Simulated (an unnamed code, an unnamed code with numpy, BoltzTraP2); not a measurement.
# MgTe: deformation potentials from strained cells

Aim: how do the band edges of MgTe move and split under small strains? The cell was relaxed beforehand at this level; its volume lies 4.9 % under that of the starting entry.

Program: the unnamed code. Level of theory: DFT LDA, scalar-relativistic, plane waves, PAW. Results are calculated unless marked as measured.

Report form: the programs' logs are mostly left out.

## (1) Set-up

Symmetry: Fm-3m, No. 225, cubic system. Conventional cell: a = 5.846 Å, b = 5.846 Å, c = 5.846 Å, α = 90.00°, β = 90.00°, γ = 90.00°. Nearest to Mg lie 6 Te at 2.92 Å. Te has 6 Mg at 2.92 Å nearest. Farther neighbours and most contacts between anions are not listed.

## (2) Tight relaxation

The runs that follow take small differences, which need a base closer to rest than an ordinary relaxation gives.

Input file input.yaml:

```yaml
crystal:
  lattice:
    - [0.0, 2.9229072283, 2.9229072283]
    - [2.9229072283, 0.0, 2.9229072283]
    - [2.9229072283, 2.9229072283, 0.0]
  atoms:
    - { symbol: Mg, position: [0.0, 0.0, 0.0] }
    - { symbol: Te, position: [0.5, 0.5, 0.5] }
kpoints:
  mp_grid: { grid: [10, 10, 10] }
hamiltonian:
  xc: lda
scf:
  occupations: { method: fixed }
output:
  forces: true
  stress: true
  eigenvalues: true
relax:
  adjacent_minimum: "off"
  f_tol: 0.001
  max_steps: 60
  cell: { stress_tol: 0.01 }
```

Run with:

```bash
> dft run input.yaml --threads 2 --pin off --max-ram 5120MiB --backend cpu --events-out ev --progress --plain --runs-dir out
```

The job ended after 2 s (2 threads of Intel Xeon Platinum 8375C at 2.90GHz (Ice Lake), shared host; peak memory 0.39 GiB).

Little changed from the start: no atom moved by 0.005 Å and no cell edge by 0.1 %.

This step gave:

```yaml
free_energy: -8730.4994 eV
pressure: -0.003268 GPa
energy_per_atom: -4365.2497 eV
volume_per_atom: 24.97 Å³
vbm_k: 0, 0, 0
cbm_k: 0, -0.5, -0.5
gap_on_the_ground_state_mesh: 0.3900 eV
direct_gap_on_the_ground_state_mesh: 2.333 eV
```

## (3) Effective masses

Central differences along 13 directions give the curvature at each extremum. Two step lengths are used, which the caption names.

input.yaml, the sections that differ from step 2:

```yaml
scf:
  occupations: { method: gaussian, width: 0.01 }
  n_extra_bands: 8
output:
  eigenvalues: true
  eigenstates:
    kpoints:
      - [0.0, -0.5, -0.5]
      - [0.0, -0.496278439, -0.496278439]
      - [0.003721561, -0.5, -0.496278439]
      - [0.003721561, -0.496278439, -0.5]
      - [0.002631541, -0.497368459, -0.494736918]
      - [-0.002631541, -0.497368459, -0.5]
      - [0.002631541, -0.494736918, -0.497368459]
      - [-0.002631541, -0.5, -0.497368459]
      [... 98 more points cut here ...]
checkpoint:
  read: start.run
  write: ck
  compress: false
  write_wavefunctions: false
  write_every: 100000
# crystal, kpoints, hamiltonian: as in step 2
# relax: removed
```

Elapsed: 2.1 s, on 2 threads; peak memory 0.39 GiB; 3.9 s of CPU time.

Numbers from this step:

```
gap                             : 0.3851 eV
least direct gap at the extrema : 2.333 eV
```

Principal masses from central differences at 0.008 and 0.03 1/Å; none where several bands meet, where no mass tensor could be fitted or where the gap at the point is too small for a parabola. Band extrema:

| band | point | k1 | k2 | k3 | valleys in the zone | degeneracy | E - E_VBM (eV) | direct gap there (eV) | m1 (m_e) | m2 (m_e) | m3 (m_e) | DOS mass of one valley (m_e) | conductivity mass (m_e) | non-parabolicity (1/eV) |
| --- | --- | --- | --- | --- | --- | --- | --- | --- | --- | --- | --- | --- | --- | --- |
| conduction | X | 0 | -0.5 | -0.5 | 3 | 1 | 0.3851 | 2.333 | 0.165 | 0.165 | 0.459 | 0.232 | 0.21 | - |
| valence | Γ-K 0.17 | 0 | 0.0645 | -0.0645 | 12 | 1 | 0 | 3.108 | 0.183 | 0.634 | 7.29 | 0.946 | 0.418 | - |

The refined gap is 0.385 eV, 5 meV under the value on the ground-state mesh, which misses an extremum. Spin–orbit coupling is left out, and with these heavy atoms it can move the edges and change the masses.

## (4) Strained cell: uniform, +0.5 %

Uniform scaling of the cell gives the volume potentials and the stiffness against it.

The cell differs from the one that the last finished run ended in (a 4.134 → 4.154 Å, b 4.134 → 4.154 Å, c 4.134 → 4.154 Å).

Input file input.yaml:

```yaml
crystal:
  lattice:
    - [0.0, 2.9375217644, 2.9375217644]
    - [2.9375217644, 0.0, 2.9375217644]
    - [2.9375217644, 2.9375217644, 0.0]
  atoms:
    - { symbol: Mg, position: [0.0, 0.0, 0.0] }
    - { symbol: Te, position: [0.5, 0.5, 0.5] }
kpoints:
  mp_grid: { grid: [8, 8, 8] }
hamiltonian:
  xc: lda
scf:
  occupations: { method: gaussian, width: 0.01 }
  n_extra_bands: 6
output:
  forces: true
  stress: true
  eigenvalues: true
  eigenstates:
    kpoints:
      - [0.0, 0.5, 0.5]
      - [0.5, 0.0, 0.5]
      - [0.5, 0.5, 0.0]
      - [0.0, -0.064499168, 0.064499168]
      - [-0.064499168, 0.0, 0.064499168]
      - [-0.064499168, 0.064499168, 0.0]
      - [-0.064499168, -0.128998337, -0.064499168]
      - [-0.064499168, -0.064499168, -0.128998337]
      - [-0.128998337, -0.064499168, -0.064499168]
  write_potential: true
  volumetric_format: npy
```

Elapsed: 1 s, on 2 threads; peak memory 0.37 GiB.

From the run's Fermi level; bands 1 to 13 are filled. Levels at the listed points:

| k1 | k2 | k3 | band 11 (eV) | band 12 (eV) | band 13 (eV) | band 14 (eV) | band 15 (eV) | band 16 (eV) |
| --- | --- | --- | --- | --- | --- | --- | --- | --- |
| 0 | 0.5 | 0.5 | -4.459 | -2.092 | -2.092 | 0.1905 | 2.805 | 9.98 |
| 0.5 | 0 | 0.5 | -4.459 | -2.092 | -2.092 | 0.1905 | 2.805 | 9.98 |
| 0.5 | 0.5 | 0 | -4.459 | -2.092 | -2.092 | 0.1905 | 2.805 | 9.98 |
| 0 | -0.0645 | 0.0645 | -1.1 | -0.4323 | -0.1851 | 2.827 | 5.537 | 5.968 |
| -0.0645 | 0 | 0.0645 | -1.1 | -0.4323 | -0.1851 | 2.827 | 5.537 | 5.968 |
| -0.0645 | 0.0645 | 0 | -1.1 | -0.4323 | -0.1851 | 2.827 | 5.537 | 5.968 |
| -0.0645 | -0.129 | -0.0645 | -1.1 | -0.4323 | -0.1851 | 2.827 | 5.537 | 5.968 |
| -0.0645 | -0.0645 | -0.129 | -1.1 | -0.4323 | -0.1851 | 2.827 | 5.537 | 5.968 |
| -0.129 | -0.0645 | -0.0645 | -1.1 | -0.4323 | -0.1851 | 2.827 | 5.537 | 5.968 |

The pressure is -0.77 GPa.

The run ends at a pressure of -0.77 GPa.

## (5) Strained cell: uniform, -0.5 %

The same strain reversed: the difference of the two runs gives the linear term.

The cell differs from the one that the last finished run ended in (a 4.154 → 4.113 Å, b 4.154 → 4.113 Å, c 4.154 → 4.113 Å).

Changes to input.yaml since step 4:

```diff
@@ -2,5 +2,5 @@
   lattice:
-    - [0.0, 2.9375217644, 2.9375217644]
-    - [2.9375217644, 0.0, 2.9375217644]
-    - [2.9375217644, 2.9375217644, 0.0]
+    - [0.0, 2.9082926922, 2.9082926922]
+    - [2.9082926922, 0.0, 2.9082926922]
+    - [2.9082926922, 2.9082926922, 0.0]
   atoms:
```

Elapsed: 1 s, on 2 threads; peak memory 0.36 GiB; 1.7 s of CPU time.

From the run's Fermi level; bands 1 to 13 are filled. Levels at the listed points:

| k1 | k2 | k3 | band 11 (eV) | band 12 (eV) | band 13 (eV) | band 14 (eV) | band 15 (eV) | band 16 (eV) |
| --- | --- | --- | --- | --- | --- | --- | --- | --- |
| 0 | 0.5 | 0.5 | -4.638 | -2.184 | -2.184 | 0.1984 | 2.699 | 10.19 |
| 0.5 | 0 | 0.5 | -4.638 | -2.184 | -2.184 | 0.1984 | 2.699 | 10.19 |
| 0.5 | 0.5 | 0 | -4.638 | -2.184 | -2.184 | 0.1984 | 2.699 | 10.19 |
| 0 | -0.0645 | 0.0645 | -1.117 | -0.4547 | -0.194 | 3.011 | 5.503 | 5.937 |
| -0.0645 | 0 | 0.0645 | -1.117 | -0.4547 | -0.194 | 3.011 | 5.503 | 5.937 |
| -0.0645 | 0.0645 | 0 | -1.117 | -0.4547 | -0.194 | 3.011 | 5.503 | 5.937 |
| -0.0645 | -0.129 | -0.0645 | -1.117 | -0.4547 | -0.194 | 3.011 | 5.503 | 5.937 |
| -0.0645 | -0.0645 | -0.129 | -1.117 | -0.4547 | -0.194 | 3.011 | 5.503 | 5.937 |
| -0.129 | -0.0645 | -0.0645 | -1.117 | -0.4547 | -0.194 | 3.011 | 5.503 | 5.937 |

The pressure is 0.83 GPa.

The run ends at a pressure of 0.83 GPa.

## (6) Strained cell: along z, +0.5 %

A stretch along z lowers the symmetry: it can split degenerate edges and shift valleys on the z axis against those on x and y.

The cell differs from the one that the last finished run ended in (a 4.113 → 4.144 Å, b 4.113 → 4.144 Å, c 4.113 → 4.134 Å).

Changes to input.yaml since step 5:

```diff
@@ -2,5 +2,5 @@
   lattice:
-    - [0.0, 2.9082926922, 2.9082926922]
-    - [2.9082926922, 0.0, 2.9082926922]
-    - [2.9082926922, 2.9082926922, 0.0]
+    - [0.0, 2.9229072283, 2.9375217644]
+    - [2.9229072283, 0.0, 2.9375217644]
+    - [2.9229072283, 2.9229072283, 0.0]
   atoms:
```

The job ended after 1.6 s (2 threads; peak memory 0.39 GiB; 2.9 s of CPU time).

From the run's Fermi level; bands 1 to 13 are filled. Levels at the listed points:

| k1 | k2 | k3 | band 11 (eV) | band 12 (eV) | band 13 (eV) | band 14 (eV) | band 15 (eV) | band 16 (eV) |
| --- | --- | --- | --- | --- | --- | --- | --- | --- |
| 0 | 0.5 | 0.5 | -4.522 | -2.158 | -2.112 | 0.1788 | 2.76 | 9.962 |
| 0.5 | 0 | 0.5 | -4.522 | -2.158 | -2.112 | 0.1788 | 2.76 | 9.962 |
| 0.5 | 0.5 | 0 | -4.525 | -2.112 | -2.112 | 0.2072 | 2.775 | 10.06 |
| 0 | -0.0645 | 0.0645 | -1.104 | -0.4545 | -0.1891 | 2.883 | 5.518 | 5.946 |
| -0.0645 | 0 | 0.0645 | -1.104 | -0.4545 | -0.1891 | 2.883 | 5.518 | 5.946 |
| -0.0645 | 0.0645 | 0 | -1.124 | -0.4257 | -0.2012 | 2.881 | 5.524 | 5.968 |
| -0.0645 | -0.129 | -0.0645 | -1.104 | -0.4545 | -0.1891 | 2.883 | 5.518 | 5.946 |
| -0.0645 | -0.0645 | -0.129 | -1.124 | -0.4257 | -0.2012 | 2.881 | 5.524 | 5.968 |
| -0.129 | -0.0645 | -0.0645 | -1.104 | -0.4545 | -0.1891 | 2.883 | 5.518 | 5.946 |

At this level the gap is 0.36 eV on the k-mesh of the self-consistent run, which can miss the band edges.

## (7) Strained cell: along z, -0.5 %

The cell differs from the one that the last finished run ended in (a 4.144 → 4.123 Å, b 4.144 → 4.123 Å, γ 59.8 → 60.2°).

Changes to input.yaml since step 6:

```diff
@@ -2,4 +2,4 @@
   lattice:
-    - [0.0, 2.9229072283, 2.9375217644]
-    - [2.9229072283, 0.0, 2.9375217644]
+    - [0.0, 2.9229072283, 2.9082926922]
+    - [2.9229072283, 0.0, 2.9082926922]
     - [2.9229072283, 2.9229072283, 0.0]
```

It took 1.5 s on 2 threads; peak memory 0.4 GiB; 2.6 s of CPU time.

From the run's Fermi level; bands 1 to 13 are filled. Levels at the listed points:

| k1 | k2 | k3 | band 11 (eV) | band 12 (eV) | band 13 (eV) | band 14 (eV) | band 15 (eV) | band 16 (eV) |
| --- | --- | --- | --- | --- | --- | --- | --- | --- |
| 0 | 0.5 | 0.5 | -4.575 | -2.164 | -2.118 | 0.21 | 2.744 | 10.06 |
| 0.5 | 0 | 0.5 | -4.575 | -2.164 | -2.118 | 0.21 | 2.744 | 10.06 |
| 0.5 | 0.5 | 0 | -4.571 | -2.164 | -2.164 | 0.1812 | 2.729 | 10.11 |
| 0 | -0.0645 | 0.0645 | -1.113 | -0.4331 | -0.1906 | 2.952 | 5.521 | 5.96 |
| -0.0645 | 0 | 0.0645 | -1.113 | -0.4331 | -0.1906 | 2.952 | 5.521 | 5.96 |
| -0.0645 | 0.0645 | 0 | -1.093 | -0.4624 | -0.1786 | 2.954 | 5.515 | 5.938 |
| -0.0645 | -0.129 | -0.0645 | -1.113 | -0.4331 | -0.1906 | 2.952 | 5.521 | 5.96 |
| -0.0645 | -0.0645 | -0.129 | -1.093 | -0.4624 | -0.1786 | 2.954 | 5.515 | 5.938 |
| -0.129 | -0.0645 | -0.0645 | -1.113 | -0.4331 | -0.1906 | 2.952 | 5.521 | 5.96 |

The run ends at a pressure of 0.28 GPa.

## (8) Strained cell: shear along [111], +0.5 %

A shear along [111] gives the trigonal potential and C44.

The cell differs from the one that the last finished run ended in (a 4.123 → 4.154 Å, b 4.123 → 4.154 Å, c 4.134 → 4.154 Å, α 59.9 → 59.3°, β 59.9 → 59.3°, γ 60.2 → 59.3°).

Changes to input.yaml since step 7:

```diff
@@ -2,5 +2,5 @@
   lattice:
-    - [0.0, 2.9229072283, 2.9082926922]
-    - [2.9229072283, 0.0, 2.9082926922]
-    - [2.9229072283, 2.9229072283, 0.0]
+    - [0.0292290723, 2.9375217644, 2.9375217644]
+    - [2.9375217644, 0.0292290723, 2.9375217644]
+    - [2.9375217644, 2.9375217644, 0.0292290723]
   atoms:
```

Run time: 1.7 s. Hardware: 2 threads; peak memory 0.4 GiB.

From the run's Fermi level; bands 1 to 13 are filled. Levels at the listed points:

| k1 | k2 | k3 | band 11 (eV) | band 12 (eV) | band 13 (eV) | band 14 (eV) | band 15 (eV) | band 16 (eV) |
| --- | --- | --- | --- | --- | --- | --- | --- | --- |
| 0 | 0.5 | 0.5 | -4.574 | -2.225 | -2.1 | 0.1675 | 2.729 | 10.04 |
| 0.5 | 0 | 0.5 | -4.574 | -2.225 | -2.1 | 0.1675 | 2.729 | 10.04 |
| 0.5 | 0.5 | 0 | -4.574 | -2.225 | -2.1 | 0.1675 | 2.729 | 10.04 |
| 0 | -0.0645 | 0.0645 | -1.094 | -0.4815 | -0.2456 | 2.871 | 5.527 | 5.844 |
| -0.0645 | 0 | 0.0645 | -1.094 | -0.4815 | -0.2456 | 2.871 | 5.527 | 5.844 |
| -0.0645 | 0.0645 | 0 | -1.094 | -0.4815 | -0.2456 | 2.871 | 5.527 | 5.844 |
| -0.0645 | -0.129 | -0.0645 | -1.181 | -0.4675 | -0.165 | 2.902 | 5.457 | 6 |
| -0.0645 | -0.0645 | -0.129 | -1.181 | -0.4675 | -0.165 | 2.902 | 5.457 | 6 |
| -0.129 | -0.0645 | -0.0645 | -1.181 | -0.4675 | -0.165 | 2.902 | 5.457 | 6 |

The run ends at a pressure of 0.01 GPa.

## (9) Strained cell: shear along [111], -0.5 %

The cell differs from the one that the last finished run ended in (a 4.154 → 4.113 Å, b 4.154 → 4.113 Å, c 4.154 → 4.113 Å, α 59.3 → 60.7°, β 59.3 → 60.7°, γ 59.3 → 60.7°).

Changes to input.yaml since step 8:

```diff
@@ -2,5 +2,5 @@
   lattice:
-    - [0.0292290723, 2.9375217644, 2.9375217644]
-    - [2.9375217644, 0.0292290723, 2.9375217644]
-    - [2.9375217644, 2.9375217644, 0.0292290723]
+    - [-0.0292290723, 2.9082926922, 2.9082926922]
+    - [2.9082926922, -0.0292290723, 2.9082926922]
+    - [2.9082926922, 2.9082926922, -0.0292290723]
   atoms:
```

Wall time 1.7 s (2 threads); peak memory 0.4 GiB; 3 s of CPU time.

From the run's Fermi level; bands 1 to 13 are filled. Levels at the listed points:

| k1 | k2 | k3 | band 11 (eV) | band 12 (eV) | band 13 (eV) | band 14 (eV) | band 15 (eV) | band 16 (eV) |
| --- | --- | --- | --- | --- | --- | --- | --- | --- |
| 0 | 0.5 | 0.5 | -4.598 | -2.251 | -2.123 | 0.143 | 2.705 | 10.01 |
| 0.5 | 0 | 0.5 | -4.598 | -2.251 | -2.123 | 0.143 | 2.705 | 10.01 |
| 0.5 | 0.5 | 0 | -4.598 | -2.251 | -2.123 | 0.143 | 2.705 | 10.01 |
| 0 | -0.0645 | 0.0645 | -1.196 | -0.5117 | -0.1791 | 2.875 | 5.437 | 5.934 |
| -0.0645 | 0 | 0.0645 | -1.196 | -0.5117 | -0.1791 | 2.875 | 5.437 | 5.934 |
| -0.0645 | 0.0645 | 0 | -1.196 | -0.5117 | -0.1791 | 2.875 | 5.437 | 5.934 |
| -0.0645 | -0.129 | -0.0645 | -1.128 | -0.4789 | -0.2877 | 2.85 | 5.496 | 5.831 |
| -0.0645 | -0.0645 | -0.129 | -1.128 | -0.4789 | -0.2877 | 2.85 | 5.496 | 5.831 |
| -0.129 | -0.0645 | -0.0645 | -1.128 | -0.4789 | -0.2877 | 2.85 | 5.496 | 5.831 |

The run ends at a pressure of 0.01 GPa.

## (10) Deformation potentials

Levels of different cells share no zero. Differences between bands need none; single edges are taken against the potential at the nuclei and a deep semicore band.

This step: DFT LDA, scalar-relativistic, plane waves, PAW (unnamed code with numpy post-processing).

Numbers from this step:

```yaml
bulk_modulus: 53.1 GPa
conduction_volume_potential: 0.354 eV, from the deepest semicore band
valence_volume_potential: 0.916 eV, from the deepest semicore band
c11: 105.6 GPa
c12: 26.8 GPa
c44: 32.7 GPa
u_of_the_x_valleys: 5.715 eV, Herring-Vogt Xi_u of that conduction valley
effective_acoustic_potentials: 3.92 eV, electrons, as the scattering model takes them: the volume part, with a shear part where a uniaxial potential or b and d were obtained; below cubic symmetry the r.m.s. over the strain directions that were run, each counted once
volume_deformation_potential_of_the_gap: -0.561 eV, dE_gap/dlnV
pressure_coefficient_of_the_gap: 10.6 meV/GPa
```

Central differences at +-0.005; hydro per unit volume strain; trig: xy = yz = xz; mean over a degenerate set; potential at the nuclei: smooth potential under a Gaussian of 0.2 Å, mean over atoms; neither reference gives absolute potentials. Deformation, by row:

| strain | band | point | kx (Å⁻¹) | ky (Å⁻¹) | kz (Å⁻¹) | dE/d(strain), from the electrostatic potential at the nuclei (eV) | the same from the deepest semicore band (eV) | lowest branch less the mean (eV) | highest branch less the mean (eV) |
| --- | --- | --- | --- | --- | --- | --- | --- | --- | --- |
| hydro | conduction | X | -1.075 | 0 | 0 | -0.986 | 0.354 | - | - |
| hydro | valence | Γ-K 0.17 | 0 | 0.139 | -0.139 | -0.424 | 0.916 | - | - |
| zz | conduction | X | -1.075 | 0 | 0 | -2.885 | -1.551 | - | - |
| zz | conduction | X | 0 | 0 | -1.075 | 2.83 | 4.164 | - | - |
| zz | valence | Γ-K 0.17 | 0 | 0.139 | -0.139 | 0.384 | 1.719 | - | - |
| zz | valence | Γ-K 0.17 | 0.139 | -0.139 | 0 | -2.032 | -0.697 | - | - |
| trig | conduction | X | -1.075 | 0 | 0 | 0.003 | 0.002 | - | - |
| trig | valence | Γ-K 0.17 | 0 | 0.139 | -0.139 | -9.106 | -9.107 | - | - |
| trig | valence | Γ-K 0.17 | -0.139 | 0 | -0.139 | 9.821 | 9.82 | - | - |

One per cent more volume, by uniform scaling, moves the gap of 0.39 eV by -6 meV.

## (11) Outcome

```yaml
bulk_modulus: 53.1 GPa
conduction_volume_potential: 0.354 eV, from the deepest semicore band
valence_volume_potential: 0.916 eV, from the deepest semicore band
c11: 105.6 GPa
c12: 26.8 GPa
c44: 32.7 GPa
u_of_the_x_valleys: 5.715 eV, Herring-Vogt Xi_u of that conduction valley
effective_acoustic_potentials: 3.92 eV, electrons, as the scattering model takes them: the volume part, with a shear part where a uniaxial potential or b and d were obtained; below cubic symmetry the r.m.s. over the strain directions that were run, each counted once
volume_deformation_potential_of_the_gap: -0.561 eV, dE_gap/dlnV
pressure_coefficient_of_the_gap: 10.6 meV/GPa
```

The gap changes by -0.56 eV per unit of uniform volume strain, and by 11 meV per GPa of hydrostatic pressure. Uniform shrinking of the cell opens the gap. A stretch along a cube axis splits the equivalent conduction valleys, which repopulates them and changes the conductivity mass. Differences between bands need no reference. Shifts of a single edge depend on the reference, and neither one used here is absolute. Spin–orbit coupling is left out, which can shift and split bands of the heavier elements.

[Launcher and loader lines and one remark on files are left out of these logs.]

[Logs are printed without paths, hosts, clocks, repeated set-up lines and the standing remarks that a program may print on its own settings, such as how far it seeks lower states.]

[Hosts, paths, dates, database ids (printed as entryN), source tags and the programs' standing remarks are cut or masked in the printed files.]
